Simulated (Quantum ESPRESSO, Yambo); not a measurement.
Two runs on KBr (Fm-3m).

```
K Br
1.0
     0.00000    3.30000    3.30000
     3.30000    0.00000    3.30000
     3.30000    3.30000    0.00000
K Br
1 1
Direct
  0.00000 0.00000 0.00000
  0.50000 0.50000 0.50000
```

The cell and positions come from the Crystallography Open Database and are kept as given unless a step says otherwise.

The first (Yambo, G0W0 on PBE, norm-conserving files, 4×4×4 mesh, 57 bands, screening to 81.6 eV, Godby-Needs plasmon pole) moved the gap on the mesh from 4.44 eV to 6.68 eV.

**Question.** What gap does the second give (Yambo, evGW0 on PBE, norm-conserving files, 4×4×4 mesh, 57 bands, screening to 81.6 eV, Godby-Needs plasmon pole, carried to self-consistency)?

6.92 eV, that is +0.24 eV from the first. Updating the levels in G widens the gap a little.

The many-body steps are scalar-relativistic: spin-orbit coupling is not in them.

Wall times in the study that this comes from, which may hold more runs than are used here (PBE, KBr, 2 atoms, cutoff 66 Ry), all on 4 MPI ranks of Arm Neoverse V2, shared host:

| program | run | k-mesh | bands | wall time |
| --- | --- | --- | --- | --- |
| Quantum ESPRESSO's pw.x | SCF | 6×6×6 | – | 5.1 s |
| Quantum ESPRESSO's pw.x | states at fixed density | 4×4×4 | 57 | 4 s |

Each time is that of one step. Some steps read the files of earlier runs, which need not all be listed here.

[Paths, hosts, dates, memory and timing lines, banners, echoed tables and standing remarks are left out of the program output.]

[Logs are printed without paths, hosts, clocks, repeated set-up lines and the standing remarks that a program may print on its own settings, such as how far it seeks lower states.]

[Runs of the session that timed out or met a known fault of the program may be left out.]

[Hosts, paths, dates, database ids (printed as entryN), source tags and the programs' standing remarks are cut or masked in the printed files.]

[This study's Quantum ESPRESSO runs used version 7.5.]
